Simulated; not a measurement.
# The interstitial Mg_i (void) in CaO (Fm-3m) at charge +1

One charge state (+1) of a interstitial in CaO (Fm-3m), run in a cell of 54 host atoms with 1 Mg put in.

Main program and level: unnamed code; plane-wave PAW DFT, r2SCAN; relaxation and single points of a defect supercell at fixed charge in a uniform background.

### 1. Set-up

The cell holds 55 atoms: 27 Ca, 27 O and 1 Mg. Cell: a = 10.173 Å, b = 10.173 Å, c = 10.173 Å, α = 60.0°, β = 60.0°, γ = 60.0°. It derives from CaO (space group Fm-3m). Nearest the centre at fractional (0.083, 0.750, 0.750): Mg55 at 0.00 Å, O54 at 2.08 Å, Ca17 at 2.08 Å, Ca5 at 2.08 Å, O16 at 2.08 Å, O12 at 2.08 Å, Ca13 at 2.08 Å, Ca35 at 2.08 Å. The cell carries charge +1.

Screening for the image-charge correction: ε∞ = 3.85, ε0 = 16.67, computed on the host (DFPT, PBEsol, on the r2SCAN cell), and a cell off the functional's own equilibrium shifts the ionic part.

The cell's shortest repeat is 10.2 Å.

Spin is on, and the cell's moment is fixed at 1 μB.

### 2. Relaxing the atoms, r2SCAN

Each atom starts 0.05 Å or so off its site in a random direction: a symmetric start keeps its symmetry, and would miss off-centre moves and Jahn–Teller distortions. Forces are taken at one point at (¼, ¼, ¼). The cell holds 1 electron fewer than the neutral one, with a uniform background that keeps it neutral on the whole. The electron count is odd, so at least one spin is unpaired; this run locks the moment at 1 μB.

Input file qp1_M1.relax/input.yaml:

```yaml
crystal:
  lattice:
    - [0.0, 7.19307716, 7.19307716]
    - [7.19307716, 0.0, 7.19307716]
    - [7.19307716, 7.19307716, 0.0]
  atoms:
    - { symbol: Ca, position: [0.0, 0.0, 0.0] }
    - { symbol: O, position: [0.16666667, 0.16666667, 0.16666667] }
    - { symbol: Ca, position: [0.0, 0.0, 0.33333333] }
    - { symbol: O, position: [0.16666667, 0.16666667, 0.5] }
    - { symbol: Ca, position: [0.0, 0.0, 0.66666667] }
    - { symbol: O, position: [0.16666667, 0.16666667, 0.83333333] }
    - { symbol: Ca, position: [0.0, 0.33333333, 0.0] }
    - { symbol: O, position: [0.16666667, 0.5, 0.16666667] }
    - { symbol: Ca, position: [0.0, 0.33333333, 0.33333333] }
    - { symbol: O, position: [0.16666667, 0.5, 0.5] }
    - { symbol: Ca, position: [0.0, 0.33333333, 0.66666667] }
    - { symbol: O, position: [0.16666667, 0.5, 0.83333333] }
    - { symbol: Ca, position: [0.0, 0.66666667, 0.0] }
    - { symbol: O, position: [0.16666667, 0.83333333, 0.16666667] }
    - { symbol: Ca, position: [0.0, 0.66666667, 0.33333333] }
    - { symbol: O, position: [0.16666667, 0.83333333, 0.5] }
    - { symbol: Ca, position: [0.0, 0.66666667, 0.66666667] }
    - { symbol: O, position: [0.16666667, 0.83333333, 0.83333333] }
    - { symbol: Ca, position: [0.33333333, 0.0, 0.0] }
    - { symbol: O, position: [0.5, 0.16666667, 0.16666667] }
    - { symbol: Ca, position: [0.33333333, 0.0, 0.33333333] }
    - { symbol: O, position: [0.5, 0.16666667, 0.5] }
    - { symbol: Ca, position: [0.33333333, 0.0, 0.66666667] }
    - { symbol: O, position: [0.5, 0.16666667, 0.83333333] }
    - { symbol: Ca, position: [0.33333333, 0.33333333, 0.0] }
    - { symbol: O, position: [0.5, 0.5, 0.16666667] }
    - { symbol: Ca, position: [0.33333333, 0.33333333, 0.33333333] }
    - { symbol: O, position: [0.5, 0.5, 0.5] }
    - { symbol: Ca, position: [0.33333333, 0.33333333, 0.66666667] }
    - { symbol: O, position: [0.5, 0.5, 0.83333333] }
    - { symbol: Ca, position: [0.33333333, 0.66666667, 0.0] }
    - { symbol: O, position: [0.5, 0.83333333, 0.16666667] }
    - { symbol: Ca, position: [0.33333333, 0.66666667, 0.33333333] }
    - { symbol: O, position: [0.5, 0.83333333, 0.5] }
    - { symbol: Ca, position: [0.33333333, 0.66666667, 0.66666667] }
    - { symbol: O, position: [0.5, 0.83333333, 0.83333333] }
    - { symbol: Ca, position: [0.66666667, 0.0, 0.0] }
    - { symbol: O, position: [0.83333333, 0.16666667, 0.16666667] }
    - { symbol: Ca, position: [0.66666667, 0.0, 0.33333333] }
    - { symbol: O, position: [0.83333333, 0.16666667, 0.5] }
    - { symbol: Ca, position: [0.66666667, 0.0, 0.66666667] }
    - { symbol: O, position: [0.83333333, 0.16666667, 0.83333333] }
    - { symbol: Ca, position: [0.66666667, 0.33333333, 0.0] }
    - { symbol: O, position: [0.83333333, 0.5, 0.16666667] }
    - { symbol: Ca, position: [0.66666667, 0.33333333, 0.33333333] }
    - { symbol: O, position: [0.83333333, 0.5, 0.5] }
    - { symbol: Ca, position: [0.66666667, 0.33333333, 0.66666667] }
    - { symbol: O, position: [0.83333333, 0.5, 0.83333333] }
    - { symbol: Ca, position: [0.66666667, 0.66666667, 0.0] }
    - { symbol: O, position: [0.83333333, 0.83333333, 0.16666667] }
    - { symbol: Ca, position: [0.66666667, 0.66666667, 0.33333333] }
    - { symbol: O, position: [0.83333333, 0.83333333, 0.5] }
    - { symbol: Ca, position: [0.66666667, 0.66666667, 0.66666667] }
    - { symbol: O, position: [0.83333333, 0.83333333, 0.83333333] }
    - { symbol: Mg, position: [0.083333, 0.75, 0.75] }
  host:
    repeats: [3, 3, 3]
    atoms:
      - { symbol: Ca, position: [0.0, 0.0, 0.0] }
      - { symbol: O, position: [0.5, 0.5, 0.5] }
total_charge: 1
basis:
  ecutwfc: 500
  xc_grid: 2
hamiltonian:
  xc: r2scan
  pseudopotentials: { kind: paw, paw: { folder: soft_1 } }
kpoints:
  mp_grid: { grid: [1, 1, 1], shift: [0.25, 0.25, 0.25] }
magnetization:
  spin_polarized: true
  initial_magnetization: 1
  spin_locking: { lock_magnetization: hard }
scf:
  occupations: { method: fixed }
  max_iter: 80
output:
  forces: true
  charged_corrections:
    epsilon: 3.85
    static_epsilon: 16.67
    defect_position: [0.083333, 0.75, 0.75]
relax:
  f_tol: 0.02
  max_steps: 80
  random_displacement: { amplitude: 0.05, seed: 9986 }
checkpoint:
  write: "../qp1_M1.relax.run"
  compress: false
  write_wavefunctions: true
  write_every: 100000
```

Launch:

```bash
$ dft run input.yaml --threads 4 --pin off --max-ram 15073MiB --backend cpu --events-out ev --progress --plain --runs-dir out
```

Numbers of over 12 decimals in the logs are rounded to 6 here.

Log:

```text
[... repeated set-up lines and file paths are left out, and long positions are rounded to six places ...]
Warning: This run holds its total moment fixed (magnetization.spin_locking.lock_magnetization: hard) and mixes its density by anderson or broyden (scf.mixing.algorithm, typed or taken by auto). [...]
Engine: dft, aarch64-unknown-linux-gnu
Pseudopotentials: kind: paw
Pseudopotential: Ca, paw, valence charge 10, recommended cutoff 500 eV (meta_gga), soft_1/Ca.paw
Pseudopotential: O, paw, valence charge 6, recommended cutoff 500 eV (meta_gga), soft_1/O.paw
Pseudopotential: Mg, paw, valence charge 10, recommended cutoff 500 eV (meta_gga), soft_1/Mg.paw
Functional definition: r2SCAN
  parameter k0 = 0.174
  parameter k1 = 0.065
  parameter a1 = 4.9479
  exchange = r2scan_x(k0 = k0, k1 = k1, a1 = a1)
  correlation = r2scan_c
Crystal: 55 atoms, lattice volume = 744.345 Å³
Basis set: ecut = 500 eV, 18883 PW (Γ), exchange–correlation on 150×150×150 points (8 copies of the dense FFT grid, shifted against one another)
Bands: 276, of which v1, the nominal top of the filled ones, is band 221 counted from 1 (220 counted from 0)
Symmetry: 1 space group operations
k-points: 1
Non-local potential: Ca, projectors of the file, l = 0: 3, l = 1: 2, l = 2: 2
Non-local potential: O, projectors of the file, l = 0: 2, l = 1: 2, l = 2: 1
Non-local potential: Mg, projectors of the file, l = 0: 3, l = 1: 2, l = 2: 1
PAW form: soft (Blöchl's): semilocal exchange-correlation on the pseudo side does not see the compensation charge
PAW frozen core: Ca, regenerated for the run's functional (the file was generated under x = pbe(κ = 0.804, μ = 0.219515), c = pbe(β = 0.066725))
PAW frozen core: O, regenerated for the run's functional (the file was generated under x = pbe(κ = 0.804, μ = 0.219515), c = pbe(β = 0.066725))
PAW frozen core: Mg, regenerated for the run's functional (the file was generated under x = pbe(κ = 0.804, μ = 0.219515), c = pbe(β = 0.066725))
PAW one-centre angular grid: Ca, 302 points (default); XC on 160 Gauss nodes
PAW one-centre angular grid: O, 302 points (default); XC on 160 Gauss nodes
PAW one-centre angular grid: Mg, 302 points (default); XC on 224 Gauss nodes
Initial density: superposition of atomic densities (chi_scale 0.1, normalization cell, long waves kept (reshape's long-wave potential 0.21 eV rms))
Starting moments: Σ|m| = 1 μB on 55 of 55 sites
Initial wavefunctions: pseudopotential atomic-orbital guess
Functional: x = r2scan, c = r2scan; τ floored in thin density (d = 2e-4 eV/Å³)
SCF iter   1: F=—  HF=-66570.921724 eV  |F-HF|=—  |Δ(HF+E_count)|=         —  Δρ=4.59e-2 (↑4.59e-2 ↓4.54e-2)  dr2=5.75e1  dr2_τ=3.56e-1  dr2_m=3.32e-2  M=1.000 μB ∫|m|=1.021 μB  β_m=1.20  ethr=3.10e-3  ⟨swp⟩=8.0  Hψ=2248  notcnv=0  defer=104
preconditioner: auto → Resta (q_TF=auto, 2.500 Å⁻¹)  ε∞=3.1  [insulator: Δε(μ)=0.161 eV  Ē_g=18.060 eV  n_scr=180 (ndim 8)  ℏωp=26.4 eV  f_vac=0.000  ε∞_Penn≈3.1]
spin=Collinear: Resta preconditioning applied to the charge; magnetization (m = ρ↑ − ρ↓) channel mixes plain (no charge-response kernel on spin).
SCF iter   2: F=—  HF=-66564.271091 eV  |F-HF|=—  |Δ(HF+E_count)|=    6.65e0  Δρ=1.95e-2 (↑1.95e-2 ↓1.95e-2)  dr2=1.22e1  dr2_τ=2.34e-1  dr2_m=1.80e-3  M=1.000 μB ∫|m|=1.045 μB  β_m=1.20  ethr=3.10e-3  ⟨swp⟩=3.5  Hψ=1117  notcnv=0  defer=106  κ⁻¹=1.0e0(r=1)
SCF iter   3: F=—  HF=-66563.771166 eV  |F-HF|=—  |Δ(HF+E_count)|=   5.00e-1  Δρ=1.24e-2 (↑1.24e-2 ↓1.24e-2)  dr2=5.15e0  dr2_τ=5.26e-2  dr2_m=1.82e-4  M=1.000 μB ∫|m|=1.042 μB  β_m=1.20  ethr=2.76e-3  ⟨swp⟩=2.5  Hψ=831  notcnv=0  defer=106  κ⁻¹=3.7e-2(r=2)
SCF iter   4: F=—  HF=-66564.952495 eV  |F-HF|=—  |Δ(HF+E_count)|=    1.18e0  Δρ=4.84e-3 (↑4.74e-3 ↓4.84e-3)  dr2=5.95e-1  dr2_τ=9.59e-3  dr2_m=4.32e-4  M=1.000 μB ∫|m|=1.056 μB  β_m=1.20  ethr=1.17e-3  ⟨swp⟩=2.5  Hψ=971  notcnv=0  defer=106  κ⁻¹=7.0e-3(r=3)
SCF iter   5: F=—  HF=-66565.118201 eV  |F-HF|=—  |Δ(HF+E_count)|=   1.66e-1  Δρ=2.98e-3 (↑2.98e-3 ↓2.94e-3)  dr2=1.53e-1  dr2_τ=3.90e-3  dr2_m=1.05e-4  M=1.000 μB ∫|m|=1.065 μB  β_m=1.20  ethr=1.35e-4  ⟨swp⟩=3.0  Hψ=954  notcnv=0  defer=107  κ⁻¹=8.9e-4(r=4)
SCF iter   6: F=—  HF=-66565.160799 eV  |F-HF|=—  |Δ(HF+E_count)|=   4.26e-2  Δρ=6.85e-4 (↑6.66e-4 ↓6.85e-4)  dr2=1.14e-2  dr2_τ=2.01e-4  dr2_m=9.72e-5  M=1.000 μB ∫|m|=1.068 μB  β_m=1.20  ethr=3.46e-5  ⟨swp⟩=4.0  Hψ=911  notcnv=0  defer=107  κ⁻¹=8.5e-5(r=5)
SCF iter   7: F=—  HF=-66565.162641 eV  |F-HF|=—  |Δ(HF+E_count)|=   1.84e-3  Δρ=3.63e-4 (↑3.63e-4 ↓3.44e-4)  dr2=3.01e-3  dr2_τ=6.21e-5  dr2_m=1.81e-5  M=1.000 μB ∫|m|=1.065 μB  β_m=1.20  ethr=2.59e-6  ⟨swp⟩=3.0  Hψ=729  notcnv=0  defer=107  κ⁻¹=4.8e-5(r=6)
SCF iter   8: F=—  HF=-66565.165817 eV  |F-HF|=—  |Δ(HF+E_count)|=   3.18e-3  Δρ=2.13e-4 (↑2.13e-4 ↓1.96e-4)  dr2=8.78e-4  dr2_τ=1.82e-5  dr2_m=9.20e-6  M=1.000 μB ∫|m|=1.064 μB  β_m=1.20  ethr=6.83e-7  ⟨swp⟩=2.5  Hψ=997  notcnv=0  defer=107  κ⁻¹=7.9e-6(r=7)
SCF iter   9: F=—  HF=-66565.166159 eV  |F-HF|=—  |Δ(HF+E_count)|=   3.42e-4  Δρ=1.50e-4 (↑1.50e-4 ↓1.30e-4)  dr2=4.73e-4  dr2_τ=6.57e-6  dr2_m=2.64e-6  M=1.000 μB ∫|m|=1.064 μB  β_m=1.20  ethr=1.99e-7  ⟨swp⟩=2.0  Hψ=793  notcnv=0  defer=107  κ⁻¹=2.0e-6(r=8)
SCF iter  10: F=—  HF=-66565.166351 eV  |F-HF|=—  |Δ(HF+E_count)|=   1.92e-4  Δρ=7.61e-5 (↑7.61e-5 ↓5.80e-5)  dr2=1.66e-4  dr2_τ=9.35e-7  dr2_m=1.36e-6  M=1.000 μB ∫|m|=1.064 μB  β_m=1.20  ethr=1.07e-7  ⟨swp⟩=3.0  Hψ=903  notcnv=0  defer=107  κ⁻¹=1.8e-6(r=8)
SCF iter  11: F=—  HF=-66565.166359 eV  |F-HF|=—  |Δ(HF+E_count)|=   8.18e-6  Δρ=5.85e-5 (↑5.85e-5 ↓4.79e-5)  dr2=9.66e-5  dr2_τ=6.07e-7  dr2_m=4.91e-7  M=1.000 μB ∫|m|=1.064 μB  β_m=1.20  ethr=3.76e-8  ⟨swp⟩=2.5  Hψ=820  notcnv=0  defer=107  κ⁻¹=2.5e-6(r=8)
SCF iter  12: F=—  HF=-66565.166379 eV  |F-HF|=—  |Δ(HF+E_count)|=   1.96e-5  Δρ=3.74e-5 (↑3.74e-5 ↓3.32e-5)  dr2=2.94e-5  dr2_τ=6.55e-7  dr2_m=5.53e-7  M=1.000 μB ∫|m|=1.064 μB  β_m=1.20  ethr=2.19e-8  ⟨swp⟩=3.0  Hψ=899  notcnv=0  defer=107  κ⁻¹=7.3e-6(r=8)
SCF iter  13: F=—  HF=-66565.166382 eV  |F-HF|=—  |Δ(HF+E_count)|=   3.06e-6  Δρ=2.80e-5 (↑2.80e-5 ↓2.76e-5)  dr2=1.38e-5  dr2_τ=4.05e-7  dr2_m=2.59e-8  M=1.000 μB ∫|m|=1.064 μB  β_m=1.20  ethr=2.27e-9  ⟨swp⟩=5.0  Hψ=1798  notcnv=0  κ⁻¹=1.2e-5(r=8)
SCF iter  14: F=—  HF=-66565.166391 eV  |F-HF|=—  |Δ(HF+E_count)|=   9.18e-6  Δρ=1.03e-5 (↑1.03e-5 ↓8.97e-6)  dr2=2.10e-6  dr2_τ=5.48e-8  dr2_m=1.11e-7  M=1.000 μB ∫|m|=1.064 μB  β_m=1.20  ethr=2.27e-9  ⟨swp⟩=5.0  Hψ=1797  notcnv=0  κ⁻¹=8.6e-5(r=8)
[...]
SCF iter   1: F=—  HF=-66571.776101 eV  |F-HF|=—  |Δ(HF+E_count)|=         —  Δρ=1.05e-4 (↑1.05e-4 ↓1.04e-4)  dr2=3.42e-4  dr2_τ=6.80e-4  dr2_m=3.70e-7  M=1.000 μB ∫|m|=1.125 μB  β_m=1.20  ethr=1.01e-6  ⟨swp⟩=5.0  Hψ=972  notcnv=0  defer=107
SCF iter   2: F=—  HF=-66571.776784 eV  |F-HF|=—  |Δ(HF+E_count)|=   6.82e-4  Δρ=6.00e-5 (↑5.96e-5 ↓6.00e-5)  dr2=1.10e-4  dr2_τ=2.12e-6  dr2_m=2.13e-8  M=1.000 μB ∫|m|=1.125 μB  β_m=1.20  ethr=7.76e-8  ⟨swp⟩=2.0  Hψ=1023  notcnv=0  defer=107  κ⁻¹=1.0e0(r=1)
SCF iter   3: F=—  HF=-66571.776760 eV  |F-HF|=—  |Δ(HF+E_count)|=   2.34e-5  Δρ=3.34e-5 (↑3.33e-5 ↓3.34e-5)  dr2=2.68e-5  dr2_τ=5.71e-7  dr2_m=1.36e-8  M=1.000 μB ∫|m|=1.125 μB  β_m=1.20  ethr=2.49e-8  ⟨swp⟩=2.0  Hψ=703  notcnv=0  defer=96  κ⁻¹=3.9e-2(r=2)
SCF iter   4: F=—  HF=-66571.778211 eV  |F-HF|=—  |Δ(HF+E_count)|=   1.45e-3  Δρ=1.38e-5 (↑1.38e-5 ↓1.38e-5)  dr2=3.08e-6  dr2_τ=1.02e-7  dr2_m=1.87e-9  M=1.000 μB ∫|m|=1.125 μB  β_m=1.20  ethr=6.07e-9  ⟨swp⟩=2.0  Hψ=817  notcnv=0  defer=96  κ⁻¹=1.6e-3(r=3)
SCF iter   5: F=—  HF=-66571.778212 eV  |F-HF|=—  |Δ(HF+E_count)|=   7.69e-7  Δρ=6.10e-6 (↑6.03e-6 ↓6.10e-6)  dr2=6.58e-7  dr2_τ=2.14e-8  dr2_m=7.92e-10  M=1.000 μB ∫|m|=1.125 μB  β_m=1.20  ethr=6.98e-10  ⟨swp⟩=2.0  Hψ=842  notcnv=0  defer=96  κ⁻¹=2.2e-4(r=4)
SCF iter   6: F=—  HF=-66571.778212 eV  |F-HF|=—  |Δ(HF+E_count)|=   1.46e-7  Δρ=1.57e-6 (↑1.39e-6 ↓1.57e-6)  dr2=5.38e-8  dr2_τ=1.59e-9  dr2_m=8.01e-10  M=1.000 μB ∫|m|=1.125 μB  β_m=1.20  ethr=2.27e-11  ⟨swp⟩=2.0  Hψ=1672  notcnv=0  κ⁻¹=2.1e-5(r=5)
SCF iter   7: F=-66571.778212 eV  HF=-66571.778212 eV  |F-HF|=5.79e-9  |Δ(HF+E_count)|=   1.50e-8  Δρ=1.02e-6 (↑1.02e-6 ↓9.86e-7)  dr2=1.62e-8  dr2_τ=5.70e-10  dr2_m=1.44e-10  M=1.000 μB ∫|m|=1.125 μB  ethr=1.22e-11  ⟨swp⟩=3.0  Hψ=1036  notcnv=0
SCF 7 converged in 7 iterations: F = -66571.778212 eV  dr2 = 1.62e-8
relax step   7: F+E_penalty+E_count = -66571.77821206 eV  Δ(F+E_penalty+E_count) = -2.862e-4 eV  max|allowed force component| = 1.102e-2 eV/Å  Δτ_max = 0.0019 Å  (7 SCF iters, accepted)
NSCF: frozen V_eff on 1 k-points
the band table was solved once a step of the walk had ended and its energy, with any forces and stress, was formed, with the checks that follow a solve (2515 applications of the Hamiltonian). They found nothing against the state; [...]
iter 1 solved again at ethr=3.68e-12 eV; its pass at ethr=3.10e-3 eV (dr2=1.62e-8 eV) is discarded
SCF iter   1: F=—  HF=-66571.778212 eV  |F-HF|=—  |Δ(HF+E_count)|=         —  Δρ=1.02e-6 (↑1.02e-6 ↓9.87e-7)  dr2=1.62e-8  dr2_τ=5.71e-10  dr2_m=1.42e-10  M=1.000 μB ∫|m|=1.125 μB  β_m=1.20  ethr=3.68e-12  ⟨swp⟩=2.5  Hψ=1778  notcnv=0
SCF iter   2: F=-66571.778212 eV  HF=-66571.778212 eV  |F-HF|=4.25e-9  |Δ(HF+E_count)|=   3.27e-9  Δρ=7.35e-7 (↑7.32e-7 ↓7.35e-7)  dr2=9.08e-9  dr2_τ=3.27e-10  dr2_m=9.32e-12  M=1.000 μB ∫|m|=1.125 μB  ethr=3.68e-12  ⟨swp⟩=2.0  Hψ=1001  notcnv=0
SCF 8 converged in 2 iterations: F = -66571.778212 eV  dr2 = 9.08e-9
NSCF: frozen V_eff on 1 k-points
the band table was solved once a step of the walk had ended and its energy, with any forces and stress, was formed, with the checks that follow a solve (1766 applications of the Hamiltonian). They found nothing against the state; [...]
SCF converged after 2 iterations
Stability not checked: this state was not tested for a lower state beside it, because the mixer in use, unlike msr1, does not test its closes by its own steps (another_mixer; see scf.mixing.algorithm and scf.lower_state_search)
Magnetization: 1.0000 μB (221.0000 up, 220.0000 down)
Absolute magnetization: 1.1268 μB (∫|ρ↑−ρ↓|, with the PAW one-centre terms)
Spin contamination: 0.0004 ħ² per cell (⟨S²⟩ above its minimum at these occupations)
Per-site moments (μB) at R_I (Å): [(0.011825, 0.978935), (-0.00142824, 0.984758), (0.014364, 0.980148), [... 52 left out ...]
Free energy (F): -66571.778212 eV
Harris-Foulkes:  -66571.778212 eV  (|F-HF|=4.25e-9)
Internal energy: -66571.778212 eV  (E = F + TS)
E sigma→0 (E₀):  -66571.778212 eV
Fermi energy:    12.236676 (↑ 12.236676, ↓ 7.508283) eV
--- Per-component energies (eV) ---
  E_band       = -3283.400959
  E_kinetic    = 11604.922500
  E_local      = -25696.144355  (includes V_loc(G=0)·N_el)
  E_nonlocal   = 4010.146957
  E_hartree    = 8600.225475
  E_xc         = -5428.070735
  E_vxc        = -7729.524145  (∫ρ·V_xc dr)
  E_paw        = -28269.987789  (= ΣΔE_a)
  E_vpaw       = -3147.650049  (= ΣTr[D̂ρ^β])
  E_aug_tail   = 0.007117  (compensation charges beyond the density's cutoff)
  E_vtau       = 474.390077  (kinetic-family band-sum trace: ∫τ·v_τ [+ j·A + Jᵃ·Aᵃ] dr)
  E_ewald      = -31386.030795
  E_core_change = -6.846588  (= ΣΔE_core)
  E_smearing   = -0.000000  (= −TS)
  E_closure    = 0.000000  (closes the sum)
  E_deformation_potential = 19.645481  (in the stress; not in F)
  Σ components = -66571.778212   (vs F -66571.778212, Δ=0.00e0)
--- Forces (eV/Å), atoms counted from 1 ---
  atom   1  Ca     0.00342882     0.00004166     0.00759273
  atom   2  O     -0.00077322     0.00108476    -0.00219741
  [... 2 atoms left out ...]
  atom   5  Ca     0.00568318    -0.00329324     0.00188491
  [... 6 atoms left out ...]
  atom  12  O     -0.00390750     0.00548492    -0.00351871
  atom  13  Ca    -0.01012735    -0.00651606     0.00776184
  [... 2 atoms left out ...]
  atom  16  O     -0.00071576    -0.00151934    -0.00015474
  atom  17  Ca    -0.00219443    -0.00164477    -0.00485881
  atom  18  O      0.00508242     0.00385113     0.00196932
  [... 16 atoms left out ...]
  atom  35  Ca    -0.00501021     0.00899445     0.00420278
  [... 12 atoms left out ...]
  atom  48  O      0.00253576     0.00275323     0.00166882
  [... 5 atoms left out ...]
  atom  54  O      0.00446354    -0.00415323    -0.00254317
  atom  55  Mg    -0.01030661    -0.00395761     0.01020051
  max |Σ_I F_I| component: 4.29e-2 eV/Å
--- Charged-cell corrections in eV (Makov–Payne, q = +1.000 e, ε = 16.670) ---
  F (periodic)     = -66571.778212  (uncorrected; the corrections below are reported, never added to it)
  E_corr1          = +0.137647  (monopole, q²α_M/2εL)
  F Makov-Payne    = -66571.640565  (F + E_corr1; no measured alignment; for a localised charge, not one spread in a band: unchecked)
  no potential alignment in this run, which stands beside a crystal: run the host's input off dft write-host-input, and read the two finished runs by dft place-levels (neither reads a slab, a wire or a sheet, whose cell leaves a vacuum)
--- Band table (eV) ---
  k-point 0 ↑: bands = ["-68.3874", "-33.5394", "-33.5322", "-33.5318", [... 268 left out ...] "16.0105", "16.0309", "16.0964", "16.1174"]
  k-point 0 ↓: bands = ["-68.3863", "-33.5364", "-33.5311", "-33.5306", [... 268 left out ...] "16.0563", "16.0624", "16.1447", "16.1465"]
--- Relaxed structure (7 steps of the walk, 7 accepted, 0 SCFs on fresh bases) ---
  F+E_penalty+E_count = -66571.77821206 eV   max|allowed force component| = 1.102e-2 eV/Å
  atoms:
    - { symbol: Ca, position: [-0.001203, 0.000694, 0.001920] }
    - { symbol: O, position: [0.166396, 0.167088, 0.167635] }
    [... 2 atoms left out ...]
    - { symbol: Ca, position: [-0.013778, 0.044040, 0.651257] }
    [... 6 atoms left out ...]
    - { symbol: O, position: [0.161058, 0.517368, 0.828373] }
    - { symbol: Ca, position: [-0.015967, 0.650676, 0.047493] }
    [... 2 atoms left out ...]
    - { symbol: O, position: [0.159973, 0.826621, 0.520237] }
    - { symbol: Ca, position: [-0.014009, 0.652533, 0.651678] }
    - { symbol: O, position: [0.160717, 0.827376, 0.828951] }
    [... 16 atoms left out ...]
    - { symbol: Ca, position: [0.377215, 0.652863, 0.651355] }
    [... 12 atoms left out ...]
    - { symbol: O, position: [0.832071, 0.498678, 0.833789] }
    [... 5 atoms left out ...]
    - { symbol: O, position: [0.850571, 0.827770, 0.828467] }
    - { symbol: Mg, position: [0.082435, 0.749305, 0.753328] }
```

Run time: 5.2 min. Hardware: 4 threads of Arm Neoverse V1, shared host; peak memory 3.3 GiB.

The steps of the relaxation:

| step | energy less that of the first step (eV) | largest force component (eV/Å) |
| --- | --- | --- |
| 1 | 0.0000 | 4.7848 |
| 2 | -4.9837 | 2.1246 |
| 3 | -6.4501 | 0.5747 |
| 4 | -6.5774 | 0.3230 |
| 5 | -6.6037 | 0.1645 |
| 6 | -6.6115 | 0.0214 |
| 7 | -6.6118 | 0.0110 |

The atoms that moved most (Å, from the sites as typed, ahead of the random displacement, the mean shift of all atoms taken out):

| atom | dx | dy | dz | length |
| --- | --- | --- | --- | --- |
| Ca13 | 0.222 | 0.221 | -0.230 | 0.388 |
| Ca5 | 0.201 | -0.215 | 0.218 | 0.366 |
| Ca35 | -0.214 | 0.200 | 0.217 | 0.365 |
| Ca17 | -0.214 | -0.214 | -0.202 | 0.364 |
| O16 | 0.092 | 0.092 | -0.096 | 0.162 |
| O12 | 0.084 | -0.081 | 0.085 | 0.145 |
| O54 | -0.080 | 0.084 | 0.084 | 0.143 |
| O18 | -0.079 | -0.080 | -0.085 | 0.141 |

The largest force component ends at 0.0110 eV/Å, within the tolerance of 0.02 eV/Å. The energy fell by 6.61 eV, counted from the randomly displaced start.

Neighbours of Mg55 at the end:

| atom | distance (Å) |
| --- | --- |
| O54 | 1.926 |
| O12 | 1.927 |
| O18 | 1.927 |
| O16 | 1.936 |
| Ca13 | 2.443 |
| Ca5 | 2.448 |
| Ca35 | 2.449 |
| Ca17 | 2.449 |

(Part 1 of 2 ends here.)

[Logs are printed without paths, hosts, clocks, repeated set-up lines and the standing remarks that a program may print on its own settings, such as how far it seeks lower states.]

[Hosts, paths, dates, database ids (printed as entryN), source tags and the programs' standing remarks are cut or masked in the printed files.]

[A defect's name tells the site on which it was built; relaxed atoms can leave that site.]

[For some hosts the program warned that the k-mesh of the response run may be too coarse for force constants and the static dielectric constant; such warnings are not shown here.]
